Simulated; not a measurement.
# MoS2: what the settings do to the optical spectrum

Aim: to see which settings the spectrum of MoS2 depends on, and what each costs.

Method: DFT, PBE, plane-wave PAW, default files, scalar-relativistic, independent-particle optical response without local fields.

## Step 1: The starting structure

The cell holds 3 atoms: 1 Mo and 2 S. Its edges and angles: a = 3.171 Å, b = 3.171 Å, c = 29.915 Å, α = 90.0°, β = 90.0°, γ = 60.0°. It derives from MoS2. One layer cut from layered MoS2. Vacuum lies along c. The height across the vacuum is the one that the program set for its solve, not the one typed.

## Step 2: Relaxation

Spectra hang on bond lengths, so the cell is first brought to its minimum.

This step: DFT, PBE, plane-wave PAW, default files, scalar-relativistic, relaxation.

input.yaml

```yaml
crystal:
  lattice:
    - [3.171, 0.0, 0.0]
    - [1.5855, 2.74616656, 0.0]
    - [0.0, 0.0, 19.05749833]
  atoms:
    - { symbol: Mo, position: [0.33333333, 0.33333333, 0.5] }
    - { symbol: S, position: [0.0, 0.0, 0.41978227] }
    - { symbol: S, position: [0.66666667, 0.66666667, 0.58021773] }
  periodic: [true, true, false]
kpoints:
  mp_grid: { grid: [10, 10, 1] }
scf:
  occupations: { method: fermi_dirac, width: 0.05 }
hamiltonian:
  xc: pbe
  pseudopotentials: { kind: paw }
output:
  forces: true
  stress: true
relax:
  f_tol: 0.02
  max_steps: 50
  cell: {}
```

On the command line:

```bash
dft run input.yaml --threads 4 --pin off --max-ram 8192MiB --backend cpu --events-out ev --progress --plain --runs-dir out
```

Numbers of over 12 decimals in the logs are rounded to 6 here.

The program printed:

```text
[...]
F+E_penalty+E_count = -6761.99344704 eV   max|allowed force component| = 1.237e-2 eV/Å   (the final SCF, on the basis selected at the relaxed cell)
  cell:  # Å, volume = 262.7513 Å³
    - [3.184657, 0, 0]
    - [1.592328, 2.757994, 0]
    - [0, 0, 29.914997]
  atoms:
    - { symbol: Mo, position: [0.333333, 0.333333, 0.318527] }
    - { symbol: S, position: [-2.1531466599604367e-18, 0, 0.265369] }
    - { symbol: S, position: [0.666667, 0.666667, 0.371686] }
[key lines of the parts left out:]
SCF converged after 5 iterations
Free energy (F): -6761.993447 eV
Fermi energy:    -5.105337 eV
P = ½ c Tr σ = -0.0105 N/m
```

Run time: 9.9 s. Hardware: 4 threads of Intel Xeon Platinum 8175M at 2.50GHz (Skylake/Cascade Lake), shared host; peak memory 0.62 GiB; 25 s of CPU time.

With the open boundary the program solves in a cell lengthened to 29.9 Å along the normal; volumes below are of that cell.

Relaxation path:

| step | energy less that of the first step (eV) | largest force component (eV/Å) | volume (Å³) |
| --- | --- | --- | --- |
| 1 | 0.0000 | 1.1008 | 260.50 |
| 2 | -0.0710 | 0.1942 | 261.68 |
| 3 | -0.0738 | 0.0124 | 262.75 |
| 4* | -0.0738 | 0.0124 | 262.75 |

Relaxation steps marked * repeat the geometry before them on a plane-wave basis chosen anew for their cell, so energy and pressure can jump there.

The run keeps the 12 symmetry operations that it works with, so distortions that break them were not tested.

| cell as run | before | after | change |
| --- | --- | --- | --- |
| a (Å) | 3.171 | 3.185 | +0.4 % |
| b (Å) | 3.171 | 3.185 | +0.4 % |

The atoms that moved most (Å, along periodic axes as changes of fractional coordinates times the final cell, across vacuum about the mean position):

| atom | dx | dy | dz | length |
| --- | --- | --- | --- | --- |
| S3 | 0.000 | 0.000 | 0.061 | 0.061 |
| S2 | 0.000 | 0.000 | -0.061 | 0.061 |

The relaxed structure:

```xyz
3
Lattice="3.1847 0.0000 0.0000 1.5923 2.7580 0.0000 0.0000 0.0000 29.9150" Properties=species:S:1:pos:R:3
Mo    1.5923    0.9193    9.5287
S     0.0000    0.0000    7.9385
S     3.1847    1.8387   11.1190
```

The relaxation ends with a largest force component of 0.012 eV/Å.

## Step 3: Spectrum

The spectrum is a sum over vertical transitions between filled and empty bands at the fixed density, so many empty bands are needed.

This step: DFT, PBE, plane-wave PAW, default files, scalar-relativistic, independent-particle optical response without local fields.

input.yaml

```yaml
crystal:
  lattice:
    - [3.1846569968, 0.0, 0.0]
    - [1.5923284984, 2.7579938616, 0.0]
    - [0.0, 0.0, 18.18]
  atoms:
    - { symbol: Mo, position: [0.3333333333, 0.3333333333, 0.5] }
    - { symbol: S, position: [0.0, 0.0, 0.4125276644] }
    - { symbol: S, position: [0.6666666667, 0.6666666667, 0.5874723356] }
kpoints:
  mp_grid: { grid: [13, 13, 1] }
scf:
  occupations: { method: fermi_dirac, width: 0.1 }
hamiltonian:
  xc: pbe
  pseudopotentials: { kind: paw }
output:
  optics:
    e_range: [0, 12]
    de: 0.05
    sigma: 0.1
    drude_damping: 0.03
    nscf_kmesh: { grid: [24, 24, 1] }
    bands: { spectra_wanted_up_to: 12 }
```

The program printed:

```text
[...]
Crystal: 3 atoms, lattice volume = 159.680 Å³
Basis set: ecut = 420 eV, 3145 PW (Γ)
Bands: 17, of which v1, the nominal top of the filled ones, is band 13 counted from 1 (12 counted from 0)
[...]
k-points: 21 of 169
[...]
SCF 1 converged in 9 iterations: F = -6762.001332 eV  dr2 = 5.80e-13
[...]
SCF converged after 9 iterations
Free energy (F): -6762.001332 eV
[...]
Fermi energy:    0.285223 eV
[...]
(head of the table of spectra)
# intraband_term = drude
# n_periodic_directions = 2
# eps1_interband_at_0(xx yy zz xy xz yz) = 52.941332 52.941332 3.765856 0.000000 0.000000 0.000000
# eps1_interband_at_0_completed(xx yy zz) = 52.961604 52.961604 3.785982
# k_sum = mesh_cells
# eps2_relative_error = 0.0008
# drude_weight_relative_error = 0.0021
# eps1_interband_at_0_relative_error = 0.0040
# f_sum_interband_n_eff(xx yy zz) = 19.154976 19.154976 19.784937
# f_sum_interband_n_eff_momentum_only(xx yy zz) = 20.708865 20.708865 21.347728
# fermi_ev = 0.295929
# fermi_mp_grid = 24 24 1
# fermi_mp_shift = 0 0 0
# occupation_method = fermi_dirac
# smearing_width_ev = 1e-1
# drude_damping_ev = 3e-2
# drude_plasma_energy_squared_ev2(xx yy zz xy xz yz) = 4.911168 4.911168 0.000000 0.000000 0.000000 0.000000
# drude_plasma_energy_ev(xx yy zz) = 2.216115 2.216115 0.000000
# f_sum_intraband_n_eff(xx yy zz) = 0.568748 0.568748 0.000000
# f_sum_n_eff(xx yy zz) = 19.723725 19.723725 19.784937 of n_electrons = 26.000000
```

The job ended after 31 s (4 threads; peak memory 1.3 GiB).

Numbers from this step:

- strongest absorbance peak: 4.496 eV
- peak absorbance: 21.21 %
- bands summed: 48
- spectra valid up to: 18.26 eV
- program's estimate of the k-sum error in Im epsilon: 0.08 %
- electrons in the f-sum: 19.72

The absorbance of the free sheet, E ∥ x or y has structure finer than the step of the table below, so its rows give means over 0.25 eV, whole bins alone (the curve runs from 0.3 to 12 eV). Peaks (eV: height): 1.250: 15.0, 4.500: 21.2, 5.550: 18.7, 7.550: 13.4, 9.400: 15.1, 10.800: 16.4, 11.200: 16.4.

Table of absorbance of the free sheet, E ∥ x or y by photon energy; means over each step:

| photon energy (eV) | absorbance of the free sheet, E ∥ x or y (%) |
| --- | --- |
| 0.50 | 4.73 |
| 0.75 | 5.70 |
| 1.00 | 9.16 |
| 1.25 | 13.5 |
| 1.50 | 8.42 |
| 1.75 | 5.99 |
| 2.00 | 6.30 |
| 2.25 | 6.71 |
| 2.50 | 6.33 |
| 2.75 | 5.58 |
| 3.00 | 5.72 |
| 3.25 | 6.40 |
| 3.50 | 6.72 |
| 3.75 | 7.89 |
| 4.00 | 8.26 |
| 4.25 | 11.3 |
| 4.50 | 20.1 |
| 4.75 | 16.1 |
| 5.00 | 13.2 |
| 5.25 | 14.6 |
| 5.50 | 17.3 |
| 5.75 | 15.7 |
| 6.00 | 12.0 |
| 6.25 | 10.1 |
| 6.50 | 6.90 |
| 6.75 | 6.64 |
| 7.00 | 8.16 |
| 7.25 | 6.96 |
| 7.50 | 11.8 |
| 7.75 | 8.44 |
| 8.00 | 8.07 |
| 8.25 | 6.80 |
| 8.50 | 5.60 |
| 8.75 | 7.09 |
| 9.00 | 10.3 |
| 9.25 | 12.9 |
| 9.50 | 13.0 |
| 9.75 | 10.9 |
| 10.00 | 11.6 |
| 10.25 | 12.2 |
| 10.50 | 13.4 |
| 10.75 | 15.8 |
| 11.00 | 14.9 |
| 11.25 | 15.8 |
| 11.50 | 13.8 |
| 11.75 | 11.9 |

## Step 4: Sum at the mesh points, 22×22×1

How good is the plain sum over mesh points?

Changes to input.yaml since step 3:

```diff
@@ -22,3 +22,4 @@
     drude_damping: 0.03
-    nscf_kmesh: { grid: [24, 24, 1] }
+    nscf_kmesh: { grid: [22, 22, 1] }
+    kdotp_interpolation: "off"
     bands: { spectra_wanted_up_to: 12 }
```

The program printed:

```text
[...]
Crystal: 3 atoms, lattice volume = 159.680 Å³
Basis set: ecut = 420 eV, 3145 PW (Γ)
Bands: 17, of which v1, the nominal top of the filled ones, is band 13 counted from 1 (12 counted from 0)
[...]
k-points: 21 of 169
[...]
SCF 1 converged in 9 iterations: F = -6762.001332 eV  dr2 = 5.80e-13
[...]
SCF converged after 9 iterations
Free energy (F): -6762.001332 eV
[...]
Fermi energy:    0.285223 eV
[...]
(head of the table of spectra)
# intraband_term = drude
# n_periodic_directions = 2
[...]
# eps1_interband_at_0_completed(xx yy zz) = 108.752281 108.752281 3.785751
# k_sum = mesh_points (output.optics.kdotp_interpolation: off)
# f_sum_interband_n_eff(xx yy zz) = 19.182180 19.182180 19.783612
# f_sum_interband_n_eff_momentum_only(xx yy zz) = 20.737648 20.737648 21.347591
# fermi_ev = 0.295836
# fermi_mp_grid = 22 22 1
# fermi_mp_shift = 0 0 0
# occupation_method = fermi_dirac
# smearing_width_ev = 1e-1
# intraband_participation_number = 114.286555 of 484 mesh points
# intraband_mesh_spread = 0.457683
# drude_damping_ev = 3e-2
[...]
# drude_plasma_energy_ev(xx yy zz) = 2.126728 2.126728 0.000000
# intraband_mesh_error_estimate(xx yy zz lowest highest) = -0.087889 -0.087889 none -0.087889 -0.087889
# f_sum_intraband_n_eff(xx yy zz) = 0.523792 0.523792 0.000000
# f_sum_n_eff(xx yy zz) = 19.705973 19.705973 19.783612 of n_electrons = 26.000000
```

Wall time 12 s (4 threads); peak memory 0.77 GiB.

This step gave:

```
spectra valid up to    : 18.47 eV
electrons in the f-sum : 19.71
```

The sum runs over mesh points 0.10 Å⁻¹ apart with no interpolation, so peaks are partly noise of the mesh, and the Drude plasma energy, a sum over the Fermi surface, isn't converged.

The absorbance of the free sheet has structure finer than the step of the table below, so its rows give means over 0.5 eV, whole bins alone (the curve runs from 0.3 to 12 eV). Peaks (eV: height): base run 1.25: 15.0, 4.50: 21.2, 5.55: 18.7, 7.55: 13.4, 9.40: 15.1, 10.80: 16.4, 11.20: 16.4; sum at the mesh points, 22×22×1 1.30: 15.8, 4.65: 21.7, 5.30: 16.2, 5.55: 19.2, 7.55: 13.4, 9.45: 16.6, 10.70: 17.0.

The runs together. Absorbance of the free sheet against photon energy; means over each step:

| photon energy (eV) | base run (%) | sum at the mesh points, 22×22×1 (%) |
| --- | --- | --- |
| 1.0 | 9.57 | 9.16 |
| 1.5 | 9.15 | 9.22 |
| 2.0 | 6.33 | 6.53 |
| 2.5 | 6.28 | 6.24 |
| 3.0 | 5.73 | 5.77 |
| 3.5 | 6.65 | 6.56 |
| 4.0 | 8.68 | 8.65 |
| 4.5 | 17.9 | 18.2 |
| 5.0 | 13.7 | 13.4 |
| 5.5 | 16.6 | 16.5 |
| 6.0 | 12.4 | 12.4 |
| 6.5 | 7.46 | 7.46 |
| 7.0 | 7.39 | 7.37 |
| 7.5 | 10.2 | 10.2 |
| 8.0 | 7.77 | 7.80 |
| 8.5 | 5.87 | 5.84 |
| 9.0 | 10.0 | 10.2 |
| 9.5 | 12.6 | 12.2 |
| 10.0 | 11.6 | 11.9 |
| 10.5 | 13.7 | 13.7 |
| 11.0 | 15.5 | 15.3 |
| 11.5 | 13.8 | 14.1 |

## Step 5: Spin-orbit coupling

Spin-orbit coupling splits p, d and f bands, most on heavy atoms, and doubles the states to solve for.

This step: DFT, PBE, plane-wave PAW, default files, with spin-orbit coupling, independent-particle optical response without local fields.

input.yaml, the sections that differ from step 4:

```yaml
hamiltonian:
  xc: pbe
  pseudopotentials: { kind: paw_fr }
magnetization:
  noncollinear: true
  spin_orbit: true
output:
  optics:
    e_range: [0, 12]
    de: 0.05
    sigma: 0.1
    drude_damping: 0.03
    nscf_kmesh: { grid: [24, 24, 1] }
    bands: { spectra_wanted_up_to: 12 }
# crystal, kpoints, scf: as in step 4
```

The program printed:

```text
[...]
Crystal: 3 atoms, lattice volume = 159.680 Å³
Basis set: ecut = 420 eV, 3145 PW (Γ)
Bands: 34, of which v1, the nominal top of the filled ones, is band 26 counted from 1 (25 counted from 0)
[...]
k-points: 21 of 169
[...]
SCF 1 converged in 10 iterations: F = -6763.182067 eV  dr2 = 7.69e-12
[...]
SCF converged after 10 iterations
Magnetization: |M| = 0.0000 μB,  M = (+0.0000, +0.0000, +0.0000) μB
[...]
Free energy (F): -6763.182067 eV
[...]
Fermi energy:    0.285598 eV
[...]
(head of the table of spectra)
# intraband_term = drude
# n_periodic_directions = 2
[...]
# eps1_interband_at_0_completed(xx yy zz) = 54.848881 54.848881 3.785210
# k_sum = mesh_cells
# eps2_relative_error = 0.0024
# drude_weight_relative_error = 0.0075
# eps1_interband_at_0_relative_error = 0.0242
# f_sum_interband_n_eff(xx yy zz) = 19.116960 19.116960 19.738145
# f_sum_interband_n_eff_momentum_only(xx yy zz) = 20.693020 20.693020 21.301927
# fermi_ev = 0.296307
# fermi_mp_grid = 24 24 1
# fermi_mp_shift = 0 0 0
# occupation_method = fermi_dirac
# smearing_width_ev = 1e-1
# drude_damping_ev = 3e-2
[...]
# drude_plasma_energy_ev(xx yy zz) = 2.164557 2.164557 0.000000
# f_sum_intraband_n_eff(xx yy zz) = 0.542592 0.542592 0.000000
# f_sum_n_eff(xx yy zz) = 19.659552 19.659552 19.738145 of n_electrons = 26.000000
```

Wall time 2.8 min (4 threads); peak memory 2.3 GiB; 11 min of CPU time.

This step gave:

```
strongest absorbance peak                           : 4.499 eV
peak absorbance                                     : 20.98 %
bands summed                                        : 94
spectra valid up to                                 : 18.18 eV
program's estimate of the k-sum error in Im epsilon : 0.24 %
electrons in the f-sum                              : 19.66
```

The absorbance of the free sheet has structure finer than the step of the table below, so its rows give means over 0.5 eV, whole bins alone (the curve runs from 0.3 to 12 eV). Peaks (eV: height): base run 1.25: 15.0, 4.50: 21.2, 5.55: 18.7, 7.55: 13.4, 9.40: 15.1, 10.80: 16.4, 11.20: 16.4; spin-orbit coupling 1.25: 14.9, 4.50: 21.0, 5.55: 18.6, 7.55: 13.3, 9.40: 15.1, 10.80: 16.4, 11.25: 16.4.

The runs together. The absorbance of the free sheet by photon energy; means over each step:

| photon energy (eV) | base run (%) | spin-orbit coupling (%) |
| --- | --- | --- |
| 1.0 | 9.57 | 9.62 |
| 1.5 | 9.15 | 9.13 |
| 2.0 | 6.33 | 6.34 |
| 2.5 | 6.28 | 6.28 |
| 3.0 | 5.73 | 5.73 |
| 3.5 | 6.65 | 6.63 |
| 4.0 | 8.68 | 8.70 |
| 4.5 | 17.9 | 17.8 |
| 5.0 | 13.7 | 13.7 |
| 5.5 | 16.6 | 16.5 |
| 6.0 | 12.4 | 12.4 |
| 6.5 | 7.46 | 7.50 |
| 7.0 | 7.39 | 7.43 |
| 7.5 | 10.2 | 10.2 |
| 8.0 | 7.77 | 7.76 |
| 8.5 | 5.87 | 5.93 |
| 9.0 | 10.0 | 10.00 |
| 9.5 | 12.6 | 12.6 |
| 10.0 | 11.6 | 11.7 |
| 10.5 | 13.7 | 13.6 |
| 11.0 | 15.5 | 15.5 |
| 11.5 | 13.8 | 13.8 |

The strongest peak stays at 4.50 eV, at 5.4 times the base run's time.

## Step 6: Settings drawn wide

A setting or two is moved away from the usual value to see whether the spectrum cares.

This step: DFT, PBE, plane-wave PAW, default files, scalar-relativistic, independent-particle optical response without local fields.

Changes to input.yaml since step 5:

```diff
@@ -15,6 +15,3 @@
   xc: pbe
-  pseudopotentials: { kind: paw_fr }
-magnetization:
-  noncollinear: true
-  spin_orbit: true
+  pseudopotentials: { kind: paw }
 output:
@@ -27 +24,3 @@
     bands: { spectra_wanted_up_to: 12 }
+basis:
+  ecutrho_ratio: 8
```

The program printed:

```text
[...]
Crystal: 3 atoms, lattice volume = 159.680 Å³
Basis set: ecut = 420 eV, 3145 PW (Γ)
Bands: 17, of which v1, the nominal top of the filled ones, is band 13 counted from 1 (12 counted from 0)
[...]
k-points: 21 of 169
[...]
SCF 1 converged in 9 iterations: F = -6762.001159 eV  dr2 = 9.13e-13
[...]
SCF converged after 9 iterations
Free energy (F): -6762.001159 eV
[...]
Fermi energy:    0.285231 eV
[...]
(head of the table of spectra)
# intraband_term = drude
# n_periodic_directions = 2
[...]
# eps1_interband_at_0_completed(xx yy zz) = 52.962200 52.962200 3.785942
# k_sum = mesh_cells
# eps2_relative_error = 0.0007
# drude_weight_relative_error = 0.0020
# eps1_interband_at_0_relative_error = 0.0039
# f_sum_interband_n_eff(xx yy zz) = 19.158037 19.158037 19.787654
# f_sum_interband_n_eff_momentum_only(xx yy zz) = 20.712143 20.712143 21.350601
# fermi_ev = 0.295934
# fermi_mp_grid = 24 24 1
# fermi_mp_shift = 0 0 0
# occupation_method = fermi_dirac
# smearing_width_ev = 1e-1
# drude_damping_ev = 3e-2
[...]
# drude_plasma_energy_ev(xx yy zz) = 2.216125 2.216125 0.000000
# f_sum_intraband_n_eff(xx yy zz) = 0.568753 0.568753 0.000000
# f_sum_n_eff(xx yy zz) = 19.726790 19.726790 19.787654 of n_electrons = 26.000000
```

Elapsed: 31 s, on 4 threads; peak memory 1.3 GiB.

Read-outs, printed or worked out from the files:

- strongest absorbance peak: 4.495 eV
- peak absorbance: 21.20 %
- bands summed: 48
- spectra valid up to: 18.28 eV
- program's estimate of the k-sum error in Im epsilon: 0.07 %
- electrons in the f-sum: 19.73

The absorbance of the free sheet has structure finer than the step of the table below, so its rows give means over 0.5 eV, whole bins alone (the curve runs from 0.3 to 12 eV). Peaks (eV: height): base run 1.25: 15.0, 4.50: 21.2, 5.55: 18.7, 7.55: 13.4, 9.40: 15.1, 10.80: 16.4, 11.20: 16.4; settings drawn wide 1.25: 15.0, 3.90: 10.1, 4.50: 21.2, 5.55: 18.6, 7.55: 13.5, 9.40: 15.1, 11.25: 16.3.

The runs together. Absorbance of the free sheet against photon energy; means over each step:

| photon energy (eV) | base run (%) | settings drawn wide (%) |
| --- | --- | --- |
| 1.0 | 9.57 | 9.57 |
| 1.5 | 9.15 | 9.15 |
| 2.0 | 6.33 | 6.33 |
| 2.5 | 6.28 | 6.28 |
| 3.0 | 5.73 | 5.73 |
| 3.5 | 6.65 | 6.65 |
| 4.0 | 8.68 | 8.68 |
| 4.5 | 17.9 | 17.9 |
| 5.0 | 13.7 | 13.7 |
| 5.5 | 16.6 | 16.6 |
| 6.0 | 12.4 | 12.4 |
| 6.5 | 7.46 | 7.46 |
| 7.0 | 7.39 | 7.39 |
| 7.5 | 10.2 | 10.2 |
| 8.0 | 7.77 | 7.78 |
| 8.5 | 5.87 | 5.85 |
| 9.0 | 10.0 | 10.0 |
| 9.5 | 12.6 | 12.6 |
| 10.0 | 11.6 | 11.6 |
| 10.5 | 13.7 | 13.7 |
| 11.0 | 15.5 | 15.5 |
| 11.5 | 13.8 | 13.8 |

The strongest peak stays at 4.50 eV, at about the same cost.

(Continued in part 2 of 2.)

[Logs are printed without paths, hosts, clocks, repeated set-up lines and the standing remarks that a program may print on its own settings, such as how far it seeks lower states.]

[Hosts, paths, dates, database ids (printed as entryN), source tags and the programs' standing remarks are cut or masked in the printed files.]
